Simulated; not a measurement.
## H_Cs in CsH (Fm-3m): charge-transition levels and formation energies

Wanted: the transition levels of a antisite in CsH (Fm-3m), from a cell of 54 host atoms with 1 Cs taken out and 1 H put in.

Main program and level: unnamed code; place-levels on HSE06 runs: charge-transition levels and formation energies with image-charge correction and potential alignment at the atomic sites.

In doubt: a hybrid run on one k-point (in some of the runs), which bears on gaps, levels and energies.

## (1) The starting structure

The cell holds 54 atoms: 26 Cs and 28 H. Its edges and angles: a = 13.257 Å, b = 13.257 Å, c = 13.257 Å, α = 60.0°, β = 60.0°, γ = 60.0°. It derives from CsH (space group Fm-3m). Nearest the centre at fractional (0.667, 0.667, 0.333): H51 at 0.00 Å, H28 at 3.12 Å, H44 at 3.12 Å, H32 at 3.12 Å, H34 at 3.12 Å, H46 at 3.12 Å, H50 at 3.12 Å, Cs53 at 4.42 Å.

Coordinates:

```xyz
54
Lattice="0.0000 9.3743 9.3743 9.3743 0.0000 9.3743 9.3743 9.3743 0.0000" Properties=species:S:1:pos:R:3 pbc="T T T"
Cs    0.0000    0.0000    0.0000
H     3.1248    3.1248    3.1248
Cs    3.1248    3.1248    0.0000
H     6.2495    6.2495    3.1248
Cs    6.2495    6.2495    0.0000
H     9.3743    9.3743    3.1248
Cs    3.1248    0.0000    3.1248
H     6.2495    3.1248    6.2495
Cs    6.2495    3.1248    3.1248
H     9.3743    6.2495    6.2495
Cs    9.3743    6.2495    3.1248
H    12.4991    9.3743    6.2495
Cs    6.2495    0.0000    6.2495
H     9.3743    3.1248    9.3743
Cs    9.3743    3.1248    6.2495
H    12.4991    6.2495    9.3743
Cs   12.4991    6.2495    6.2495
H    15.6238    9.3743    9.3743
Cs    0.0000    3.1248    3.1248
H     3.1248    6.2495    6.2495
Cs    3.1248    6.2495    3.1248
H     6.2495    9.3743    6.2495
Cs    6.2495    9.3743    3.1248
H     9.3743   12.4991    6.2495
Cs    3.1248    3.1248    6.2495
H     6.2495    6.2495    9.3743
Cs    6.2495    6.2495    6.2495
H     9.3743    9.3743    9.3743
Cs    9.3743    9.3743    6.2495
H    12.4991   12.4991    9.3743
Cs    6.2495    3.1248    9.3743
H     9.3743    6.2495   12.4991
Cs    9.3743    6.2495    9.3743
H    12.4991    9.3743   12.4991
Cs   12.4991    9.3743    9.3743
H    15.6238   12.4991   12.4991
Cs    0.0000    6.2495    6.2495
H     3.1248    9.3743    9.3743
Cs    3.1248    9.3743    6.2495
H     6.2495   12.4991    9.3743
Cs    6.2495   12.4991    6.2495
H     9.3743   15.6238    9.3743
Cs    3.1248    6.2495    9.3743
H     6.2495    9.3743   12.4991
Cs    6.2495    9.3743    9.3743
H     9.3743   12.4991   12.4991
Cs    9.3743   12.4991    9.3743
H    12.4991   15.6238   12.4991
Cs    6.2495    6.2495   12.4991
H     9.3743    9.3743   15.6238
H     9.3743    9.3743   12.4991
H    12.4991   12.4991   15.6238
Cs   12.4991   12.4991   12.4991
H    15.6238   15.6238   15.6238
```

The host's dielectric constants go in as inputs: 3.30 for the electrons alone, 9.67 with the ions, from a response run on this crystal (DFPT, PBEsol) at that run's own cell.

The cell's shortest repeat is 13.3 Å.

## (2) What was run first

Levels follow from differences of total energies between charge states.

The cell holds 2 electrons more than the neutral one, with a uniform background that keeps it neutral on the whole.

One state's input; the others differ in charge, spin, start and seed, and in occupations where the table says so.

Input file qm2.ideal/input.yaml:

```yaml
crystal:
  lattice:
    - [0.0, 3.12476527, 3.12476527]
    - [3.12476527, 0.0, 3.12476527]
    - [3.12476527, 3.12476527, 0.0]
  atoms:
    - { symbol: Cs, position: [0.0, 0.0, 0.0] }
    - { symbol: H, position: [0.5, 0.5, 0.5] }
  supercell: [3, 3, 3]
  defects: [{ substitution: { at: 50, symbol: H } }]
total_charge: -2
basis:
  ecutwfc: 420
  xc_grid: 2
hamiltonian:
  xc: pbesol
kpoints:
  mp_grid: { grid: [1, 1, 1] }
scf:
  occupations: { method: fermi_dirac, width: 0.01 }
  max_iter: 100
output:
  forces: true
  charged_corrections:
    epsilon: 3.3
    static_epsilon: 9.67
    defect_position: [0.666667, 0.666667, 0.333333]
  eigenvalues: true
checkpoint:
  write: "../qm2.ideal.run"
  compress: false
  write_wavefunctions: false
  write_every: 100000
```

Launch:

```console
dft run input.yaml --threads 4 --pin off --max-ram 9420MiB --backend cpu --events-out ev --progress --plain --runs-dir out
```

Exact exchange opens the gap and lessens the self-interaction that spreads bound carriers; this run is a single point, since a relaxation would cost many times more.

The run of this state that the levels use, under HSE06:

Input file qm2.hyb/input.yaml:

```yaml
crystal:
  checkpoint: "../qm2.relax.run"
  host: checkpoint
total_charge: -2
basis:
  ecutwfc: 420
  xc_grid: 2
hamiltonian:
  xc: hse06
kpoints:
  mp_grid: { grid: [1, 1, 1] }
scf:
  occupations: { method: fixed }
  max_iter: 100
output:
  forces: true
  charged_corrections:
    epsilon: 3.3
    static_epsilon: 9.67
    defect_position: [0.666667, 0.666667, 0.333333]
  eigenvalues: true
  eigenstates: { localisation: true }
  populations: true
checkpoint:
  read: "../qm2.relax.run"
  write: "../qm2.hyb.run"
  compress: false
  write_wavefunctions: false
  write_every: 100000
```

First single points under PBEsol at the zone centre alone; times on 4 threads of Arm Neoverse V1, shared host:

```
charge  moment (μB)  occupations    outcome   time
    −2            0  fermi-dirac  converged  8.6 s
    −1            1  fermi-dirac  converged   21 s
     0            0  fermi-dirac  converged  7.4 s
```

Relaxations under PBEsol at the zone centre alone; times on 4 threads of Arm Neoverse V1, shared host:

```
charge  moment (μB)  occupations    outcome  steps  largest displacement against the far atoms (Å)     time
    −2            0        fixed  converged     12                                            1.37     63 s
    −1            1        fixed  converged     38                                            2.40  7.8 min
     0            0        fixed  converged     26                                            2.06  2.3 min
```

Single points under HSE06 at the zone centre alone; times on 4 threads of Arm Neoverse V1, shared host:

```
charge  moment (μB)  occupations    outcome     time
    −2            0        fixed  converged  1.7 min
    −1            1        fixed  converged  4.7 min
     0            0        fixed  converged  1.8 min
```

Distances (Å) from H51 to the nearest atoms after relaxation with PBEsol:

```
charge  moment (μB)      1.       2.       3.       4.       5.      6.
    −2            0  H 2.58  Cs 3.07  Cs 3.12  Cs 3.15  Cs 3.22  H 3.71
    −1            1  H 0.78   H 1.99  Cs 3.01  Cs 3.40  Cs 3.46  H 3.74
     0            0  H 0.78   H 1.99  Cs 2.99  Cs 3.46  Cs 3.61  H 3.71
```

## (3) Placing the levels, PBEsol, the zone centre alone

Input file levels.ideal.yaml:

```yaml
host:
  run: host.ideal.run
states: [qm2.ideal.run, qm1_M1.ideal.run, q0.ideal.run]
chemical_potentials:
  Cs:
    energy: -5585.796162
    dataset: <sha256 of the dataset>
  H:
    energy: -15.609288
    dataset: "<sha256 of the dataset>"
```

Launch:

```console
dft place-levels levels.ideal.yaml -- --threads 4 --pin off --max-ram 9420MiB
```

Numbers of over 12 decimals in the logs are rounded to 6 here.

The program printed:

```text
(0/-1) 0.391 eV above the valence edge, 1.691 eV under the conduction edge; its two readings part by 0.005 eV
(-1/-2) 2.082 eV above the valence edge (+3.457 eV without the band-filling correction), 0.000 eV under the conduction edge; its two readings part by 0.002 eV
formation energy of charge 0: +5.226 eV with the Fermi level at the valence edge
formation energy of charge -1: +5.616 eV with the Fermi level at the valence edge
formation energy of charge -2: +7.698 eV with the Fermi level at the valence edge
  edges by pbesol, gap 2.082 eV; the host is sampled to repeats of 13.26 Å
[... the lines on each state left out ...]
```

The job ended after 0.11 s (4 threads of Arm Neoverse V1, shared host).

Under PBEsol the gap is 2.08 eV, (0/−1) 0.39, (−1/−2) 2.08 (with band filling) eV.

## (4) place-levels, PBEsol, the zone centre alone

levels.relax.yaml is levels.ideal.yaml with these lines changed:

```diff
-  run: host.ideal.run
-states: [qm2.ideal.run, qm1_M1.ideal.run, q0.ideal.run]
+  run: host.relax.run
+states: [qm2.relax.run, qm1_M1.relax.run, q0.relax.run]
```

Launch:

```console
dft place-levels levels.relax.yaml -- --threads 4 --pin off --max-ram 9420MiB
```

The program printed:

```text
(0/-1) 2.029 eV above the valence edge, 0.053 eV under the conduction edge
(-1/-2) 2.414 eV above the valence edge, in the conduction band
formation energy of charge 0: +1.282 eV with the Fermi level at the valence edge
formation energy of charge -1: +3.311 eV with the Fermi level at the valence edge
formation energy of charge -2: +5.725 eV with the Fermi level at the valence edge
  edges by pbesol, gap 2.082 eV; the host is sampled to repeats of 13.26 Å
[... the lines on each state left out ...]
```

The job ended after 0.11 s (4 threads of Arm Neoverse V1, shared host).

Under PBEsol the gap is 2.08 eV, (0/−1) 2.03, (−1/−2) 2.41 (outside the gap) eV.

## (5) A changed set-up

The levels are placed again with one choice changed, to see how much they rest on it.

levels.relax.try.yaml is levels.relax.yaml with these lines changed:

```diff
+epsilon: 1.0001
+static_epsilon: 1.0001
```

Launch:

```console
dft place-levels levels.relax.try.yaml -- --threads 4 --pin off --max-ram 9420MiB
```

The program printed:

```text
[...]
formation energy of charge 0: +1.282 eV with the Fermi level at the valence edge
formation energy of charge -1: +3.411 eV with the Fermi level at the valence edge
formation energy of charge -2: +7.782 eV with the Fermi level at the valence edge
  edges by pbesol, gap 2.082 eV; the host is sampled to repeats of 13.26 Å
[... the lines on each state left out ...]
```

Elapsed: 0.11 s, on 4 threads of Arm Neoverse V1, shared host.

The change: no screening of the image charge.

Levels in eV above the valence top; the changed ones are not the defect's:

```
           gap (eV)  (0/−1)  (−1/−2)
  changed      2.08    2.13     4.37
as set up      2.08    2.03     2.41
```

The largest shift is 1.96 eV, band-filling terms included.

## (6) place-levels, PBEsol, one point at (¼, ¼, ¼)

The energy is taken again at one point at (¼, ¼, ¼), on the same structure.

qm2.quarter/input.yaml, as its differences from qm2.hyb/input.yaml of step 2:

```diff
@@ -8,5 +8,5 @@
 hamiltonian:
-  xc: hse06
+  xc: pbesol
 kpoints:
-  mp_grid: { grid: [1, 1, 1] }
+  mp_grid: { grid: [1, 1, 1], shift: [0.25, 0.25, 0.25] }
 scf:
@@ -25,3 +25,3 @@
   read: "../qm2.relax.run"
-  write: "../qm2.hyb.run"
+  write: "../qm2.quarter.run"
   compress: false
```

Wall time 21 s (4 threads); peak memory 2 GiB.

Input file levels.quarter.yaml:

```yaml
host:
  run: host.quarter.run
states: [qm2.quarter.run, qm1_M1.quarter.run, q0.quarter.run]
geometry_from:
  qm2.quarter.run: qm2.relax.run
  qm1_M1.quarter.run: qm1_M1.relax.run
  q0.quarter.run: q0.relax.run
chemical_potentials:
  Cs:
    energy: -5585.796162
    dataset: <sha256 of the dataset>
  H:
    energy: -15.609288
    dataset: "<sha256 of the dataset>"
```

Launch:

```console
dft place-levels levels.quarter.yaml -- --threads 4 --pin off --max-ram 9420MiB
```

The program printed:

```text
(0/-1) 2.063 eV above the valence edge, 0.007 eV under the conduction edge
(-1/-2) 2.362 eV above the valence edge, in the conduction band
formation energy of charge 0: +1.219 eV with the Fermi level at the valence edge
formation energy of charge -1: +3.281 eV with the Fermi level at the valence edge
formation energy of charge -2: +5.644 eV with the Fermi level at the valence edge
  edges by pbesol, gap 2.070 eV; the host is sampled to repeats of 13.26 Å
[... the lines on each state left out ...]
```

The job ended after 0.19 s (4 threads).

Under PBEsol the gap is 2.07 eV, (0/−1) 2.06, (−1/−2) 2.36 (outside the gap) eV.

## (7) Levels against the band edges, PBEsol, a 2×2×2 shifted mesh

The energy is taken again at a 2×2×2 shifted mesh, on the same structure.

Input file qm2.mesh/input.yaml:

```yaml
crystal:
  checkpoint: "../qm2.relax.run"
  host: checkpoint
total_charge: -2
basis:
  ecutwfc: 420
  xc_grid: 2
hamiltonian:
  xc: pbesol
kpoints:
  mp_grid: { grid: [2, 2, 2], shift: [0.5, 0.5, 0.5] }
scf:
  occupations: { method: fixed }
  max_iter: 100
output:
  forces: true
  charged_corrections:
    epsilon: 3.3
    static_epsilon: 9.67
    defect_position: [0.666667, 0.666667, 0.333333]
  eigenvalues: true
checkpoint:
  read: "../qm2.relax.run"
  write: "../qm2.mesh.run"
  compress: false
  write_wavefunctions: false
  write_every: 100000
```

Elapsed: 74 s, on 4 threads; peak memory 5.2 GiB.

Input file levels.mesh.yaml:

```yaml
host:
  run: host.mesh.run
states: [qm2.mesh.run, qm1_M1.mesh.run, q0.mesh.run]
geometry_from:
  qm2.mesh.run: qm2.relax.run
  qm1_M1.mesh.run: qm1_M1.relax.run
  q0.mesh.run: q0.relax.run
chemical_potentials:
  Cs:
    energy: -5585.796162
    dataset: <sha256 of the dataset>
  H:
    energy: -15.609288
    dataset: "<sha256 of the dataset>"
```

Launch:

```console
dft place-levels levels.mesh.yaml -- --threads 4 --pin off --max-ram 9420MiB
```

The program printed:

```text
[...]
formation energy of charge 0: +1.189 eV with the Fermi level at the valence edge
formation energy of charge -1: +3.267 eV with the Fermi level at the valence edge
formation energy of charge -2: +5.604 eV with the Fermi level at the valence edge
  edges by pbesol, gap 2.062 eV; the host is sampled to repeats of 26.51 Å
[... the lines on each state left out ...]
```

Elapsed: 0.19 s, on 4 threads.

Under PBEsol the gap is 2.06 eV, (0/−1) 2.08 (outside the gap) (with band filling), (−1/−2) 2.34 (outside the gap) (with band filling) eV; the stage before (PBEsol, at other k-points) gave a gap of 2.07 eV and levels within 0.03 eV of these.

## (8) Levels against the band edges, PBEsol, a 2×2×2 Γ-centred mesh

The energy is taken again at a 2×2×2 Γ-centred mesh, on the same structure.

qm2.mesh0/input.yaml, as its differences from qm2.mesh/input.yaml of step 7:

```diff
@@ -10,3 +10,3 @@
 kpoints:
-  mp_grid: { grid: [2, 2, 2], shift: [0.5, 0.5, 0.5] }
+  mp_grid: { grid: [2, 2, 2] }
 scf:
@@ -23,3 +23,3 @@
   read: "../qm2.relax.run"
-  write: "../qm2.mesh.run"
+  write: "../qm2.mesh0.run"
   compress: false
```

Wall time 78 s (4 threads); peak memory 7.2 GiB; 5.1 min of CPU time.

Input file levels.mesh0.yaml:

```yaml
host:
  run: host.mesh0.run
states: [qm2.mesh0.run, qm1_M1.mesh0.run, q0.mesh0.run]
geometry_from:
  qm2.mesh0.run: qm2.relax.run
  qm1_M1.mesh0.run: qm1_M1.relax.run
  q0.mesh0.run: q0.relax.run
chemical_potentials:
  Cs:
    energy: -5585.796162
    dataset: <sha256 of the dataset>
  H:
    energy: -15.609288
    dataset: "<sha256 of the dataset>"
```

Launch:

```console
dft place-levels levels.mesh0.yaml -- --threads 4 --pin off --max-ram 9420MiB
```

The program printed:

```text
[...]
formation energy of charge 0: +1.188 eV with the Fermi level at the valence edge
formation energy of charge -1: +3.283 eV with the Fermi level at the valence edge
formation energy of charge -2: +5.603 eV with the Fermi level at the valence edge
  edges by pbesol, gap 2.062 eV; the host is sampled to repeats of 26.51 Å
[... the lines on each state left out ...]
```

Wall time 0.19 s (4 threads).

Under PBEsol the gap is 2.06 eV, (0/−1) 2.09 (outside the gap) (with band filling), (−1/−2) 2.32 (outside the gap) (with band filling) eV; the stage before (PBEsol, at other k-points) gave a gap of 2.06 eV and levels within 0.02 eV of these.

## (9) A changed set-up

In this try the input is made faulty on purpose, to show what that does.

Another version of the file is tried.

levels.mesh0.try.yaml is levels.mesh0.yaml with these lines changed:

```diff
-  run: host.mesh0.run
+  run: qm2.mesh0.run
```

Launch:

```console
dft place-levels levels.mesh0.try.yaml -- --threads 4 --pin off --max-ram 9420MiB
```

The program printed:

```text
Error: host (qm2.mesh0.run): the run's cell bears a charge of -2 e: a host is neutral
```

Run time: 0.06 s. Hardware: 4 threads of Arm Neoverse V1, shared host.

The change: a defect cell named as host.

The command refused this file.

(Part 1 of 2 ends here.)

[Logs are printed without paths, hosts, clocks, repeated set-up lines and the standing remarks that a program may print on its own settings, such as how far it seeks lower states.]

[Hosts, paths, dates, database ids (printed as entryN), source tags and the programs' standing remarks are cut or masked in the printed files.]

[Where a table of states has a column of steps, it counts the stored structures, which are thinned; the runs took as many ionic steps or more.]

[A defect's name tells the site on which it was built; relaxed atoms can leave that site.]

[For some hosts the program warned that the k-mesh of the response run may be too coarse for force constants and the static dielectric constant; such warnings are not shown here.]
